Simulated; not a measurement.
# ThSiO4 (I4_1/amd): V_Th, q = −2, part 2 of 2

One charge state (−2) of a vacancy in ThSiO4 (I4_1/amd), run in a cell of 96 host atoms with 1 Th taken out.

Plane-wave PAW DFT, PBEsol; relaxation and single points of a defect supercell at fixed charge in a uniform background.

So far: Set-up; Geometry, PBEsol.

## (3) Single point

Level of this step: plane-wave PAW DFT, PBEsol; single point of a supercell at fixed charge in a uniform background; PAW set soft_1.

The energy is taken again at one point at (¼, ¼, ¼), on the same structure. This run also reports how far each state near the gap is spread.

The sampling is now one point at (¼, ¼, ¼).

qm2.semi/input.yaml

```yaml
crystal:
  checkpoint: "../qm2.relax_smeared.run"
  host: checkpoint
total_charge: -2
basis:
  ecutwfc: 420
  xc_grid: 2
hamiltonian:
  xc: pbesol
  pseudopotentials: { kind: paw, paw: { folder: soft_1 }, xc_functional: pbe }
kpoints:
  mp_grid: { grid: [1, 1, 1], shift: [0.25, 0.25, 0.25] }
scf:
  occupations: { method: fermi_dirac, width: 0.01 }
  max_iter: 60
output:
  forces: true
  charged_corrections:
    epsilon: [3.7, 3.7, 3.93]
    static_epsilon: [13.49, 13.49, 12.0]
    defect_position: [0.75, 0.75, 0.5]
  eigenvalues: true
  eigenstates: { localisation: true }
  populations: true
checkpoint:
  read: "../qm2.relax_smeared.run"
  write: "../qm2.semi.run"
  compress: false
  write_wavefunctions: false
  write_every: 100000
```

Launch:

```
> dft run input.yaml --threads 4 --pin off --max-ram 17899MiB --backend cpu --events-out ev --progress --plain --runs-dir out
```

Numbers of over 12 decimals in the logs are rounded to 6 here.

The program printed:

```text
[...]
crystal.checkpoint: the structure is that of <dir>, a `relax` run, at its step 6: its result, under pbesol at a charge of -2 e; 95 atoms read, 0 with a starting moment; crystal.structure_sha256 for this input is
Th: projections on atomic orbitals take those of the free atom [Xe 4f14 5d10] 5f0 6s2 6p6 6d2 7s2, of charge +0.00 (hamiltonian.pseudopotentials.projection_atoms); [...]
[...]
Crystal: 95 atoms, lattice volume = 1281.617 Å³
Basis set: ecut = 420 eV, 25017 PW (Γ), exchange–correlation on 160×160×160 points (8 copies of the dense FFT grid, shifted against one another)
Bands: 410, of which v1, the nominal top of the filled ones, is band 315 counted from 1 (314 counted from 0)
Symmetry: 1 space group operations
[...]
k-points: 1
[...]
Stability of the state it starts from, as read at its close in the unpolarized treatment: not read negative (Ritz values of 1 − χ₀K, real part plus size of imaginary part, from 1.4 to 1.4, by its mixing steps under no symmetry)
[...]
iter 1 solved again at ethr=1.29e-4 eV; its pass at ethr=3.10e-3 eV (dr2=8.13e-1 eV) is discarded
[...]
SCF iter  19: F=-241893.264211 eV  HF=-241893.264211 eV  |F-HF|=5.09e-8  |Δ(HF+E_count)|=   8.12e-9  Δρ=1.73e-6  dr2=5.78e-8  ethr=1.59e-11  ⟨swp⟩=10.0  Hψ=1772  notcnv=0
SCF 1 converged in 19 iterations: F = -241893.264211 eV  dr2 = 5.78e-8
[...]
SCF converged after 19 iterations
Free energy (F): -241893.264211 eV
[...]
Internal energy: -241893.229598 eV  (E = F + TS)
E sigma→0 (E₀):  -241893.246905 eV
Entropy (-TS):   -0.034613 eV (-0.364 meV/atom)
Fermi energy:    7.038781 eV
[...]
--- Forces (eV/Å), atoms counted from 1 ---
  atom   1  Th    -0.02471767     0.02618570     0.00095604
  atom   2  Th    -0.00023190    -0.03733313    -0.07500034
  [... 12 atoms left out ...]
  atom  15  Si    -0.00055464    -0.00157967     0.07057012
  [... 32 atoms left out ...]
  atom  48  O      0.00102721    -0.02421111     0.03166637
  [... 7 atoms left out ...]
  atom  56  O      0.00573118     0.00105669    -0.04521009
  [... 22 atoms left out ...]
  atom  79  O      0.00030927    -0.00316109     0.03906858
  [... 1 atom left out ...]
  atom  81  O      0.00012649     0.01309147     0.02649417
  atom  82  O     -0.00869985     0.00012832    -0.04815012
  [... 3 atoms left out ...]
  atom  86  Si     0.00034108    -0.00096702    -0.04494342
  [... 1 atom left out ...]
  atom  88  O     -0.01338558     0.00200051    -0.04904779
  atom  89  O     -0.00024780     0.00066877     0.03850040
  [... 4 atoms left out ...]
  atom  94  O      0.00729935    -0.00082776    -0.04676401
  [... 1 atom left out ...]
  max |Σ_I F_I| component: 1.53e-5 eV/Å
[...]
F Makov-Payne    = n/a  (the rows are of the electrons' constant alone; dft place-levels tells what screens the charge)
[...]
--- Band table (eV) ---
[...]
--- Löwdin populations: 95 sites ---
  site symbol       q [e]
     0     Th     10.8511
     1     Th     10.8623
  [... 12 atoms left out ...]
    14     Si      2.4199
  [... 32 atoms left out ...]
    47      O      6.5840
  [... 7 atoms left out ...]
    55      O      6.5838
  [... 22 atoms left out ...]
    78      O      6.5896
  [... 1 atom left out ...]
    80      O      6.5844
    81      O      6.5903
  [... 3 atoms left out ...]
    85     Si      2.4200
  [... 1 atom left out ...]
    87      O      6.5837
    88      O      6.5894
  [... 4 atoms left out ...]
    93      O      6.5902
  [... 1 atom left out ...]
  spilling = 0.007503 (of n_electrons = 630.000000)
```

It took 62 s on 4 threads of Arm Neoverse V2, shared host; peak memory 2.8 GiB; 4 min of CPU time.

In the SCF lines HF is the Harris–Foulkes energy and dr2 the Hartree energy of the density residual, in eV; the loop may stop once dr2 is under the threshold and the program's other checks hold. Hψ counts applications of the Hamiltonian.

Under PBEsol at one point at (¼, ¼, ¼) the largest force component on this structure is 0.09 eV/Å.

From eigenstates.tsv, first k-point; energies on the run's zero. The participation number counts the atoms that a state is spread over, of 95; bands count from 0.

| spin | band | energy (eV) | occupation | participation | largest share on | share |
| --- | --- | --- | --- | --- | --- | --- |
| both | 310 | 6.952 | 2.00 | 27.9 | O56 | 0.08 |
| both | 311 | 6.974 | 2.00 | 25.9 | O81 | 0.07 |
| both | 312 | 7.014 | 1.84 | 10.8 | O48 | 0.16 |
| both | 313 | 7.017 | 1.79 | 18.0 | O89 | 0.09 |
| both | 314 | 7.023 | 1.67 | 11.1 | O56 | 0.15 |
| both | 315 | 7.045 | 0.71 | 21.1 | O79 | 0.09 |
| both | 316 | 12.235 | 0.00 | 14.1 | Th49 | 0.14 |
| both | 317 | 12.278 | 0.00 | 16.6 | Th2 | 0.09 |
| both | 318 | 12.279 | 0.00 | 17.3 | Th73 | 0.10 |
| both | 319 | 12.282 | 0.00 | 22.3 | Th13 | 0.09 |
| both | 320 | 12.305 | 0.00 | 19.5 | Th14 | 0.09 |

Löwdin populations of the atoms near the centre, and their excess over far atoms of the same element, which can also hold differences between inequivalent host sites (the log counts sites from 0):

| atom | distance from the centre (Å) | electrons | excess |
| --- | --- | --- | --- |
| O82 | 2.48 | 6.590 | -0.038 |
| O94 | 2.48 | 6.590 | -0.038 |
| O79 | 2.48 | 6.590 | -0.039 |
| O89 | 2.48 | 6.589 | -0.039 |
| O56 | 2.64 | 6.584 | -0.044 |
| O81 | 2.64 | 6.584 | -0.044 |
| O88 | 2.65 | 6.584 | -0.045 |
| O48 | 2.65 | 6.584 | -0.044 |

From the caveats of place-levels on the PBEsol run of this state at one point at (¼, ¼, ¼), each cut to its opening words:

- charge −2: how wide its charge is, is not read beside other atoms or cores, and a band state would take no correction
- charge −2: its alignment with the host at atomic sites is doubtful: the mean over the far sites moves by -0.1056 eV from their farther parts to their nearer, more than [...]
- charge −2: its displacements don't fall off away from the defect: farther atoms stand 0.022 Å off the host's places

## (4) Results

```json
{"charge": "−2", "total moment": "none, the run has no spin polarisation", "energy over the lowest state of this charge, uncorrected": "0.11 eV", "energy gained in the first finished relaxation of this state as set up": "4.25 eV, from the randomly displaced start", "largest displacement from the ideal sites": "0.20 Å", "atoms nearest to the centre": "O 2.48, O 2.48, O 2.48, O 2.48, O 2.64, O 2.64, O 2.65, O 2.65 Å", "correction by place-levels, image charge and alignment (PBEsol)": "1.56 eV", "states at the filling edge": "filled in part"}
```

**Reading.** At charge −2 the cell relaxes by 4.25 eV from its start (a figure that depends in part on that start) in its first finished relaxation; after the last one (PBEsol) atoms stand up to 0.20 Å from the ideal sites. place-levels (PBEsol) holds charge −2 at 2 μB (lowest) and 0 μB (0.10 eV over the lowest), and puts (−1/−2) at 0.35 eV and (−2/−3) at 0.64 eV above the valence top, with a gap of 4.99 eV. Another run of this charge, with another spin or start, lies 0.11 eV lower under PBEsol at one point at (¼, ¼, ¼), a margin that sampling or further relaxation can turn. The energy fell by 4.254 eV from the randomly displaced start; against the sites as typed, O48 ends farthest off, by 0.20 Å, once the mean shift is taken out. Under PBEsol at one point at (¼, ¼, ¼), some levels at the filling edge are filled in part, under a smearing of 0.01 eV. Fixed occupations did not converge here, and a width of 0.01 eV did. What this leaves open: one k-point off the zone centre stands for the whole zone; PBEsol makes the gap too small and tends to spread out bound carriers; spin–orbit coupling, which can matter with heavy atoms, is left out.

[Logs are printed without paths, hosts, clocks, repeated set-up lines and the standing remarks that a program may print on its own settings, such as how far it seeks lower states.]

[Hosts, paths, dates, database ids (printed as entryN), source tags and the programs' standing remarks are cut or masked in the printed files.]

[A defect's name tells the site on which it was built; relaxed atoms can leave that site.]

[For some hosts the program warned that the k-mesh of the response run may be too coarse for force constants and the static dielectric constant; such warnings are not shown here.]
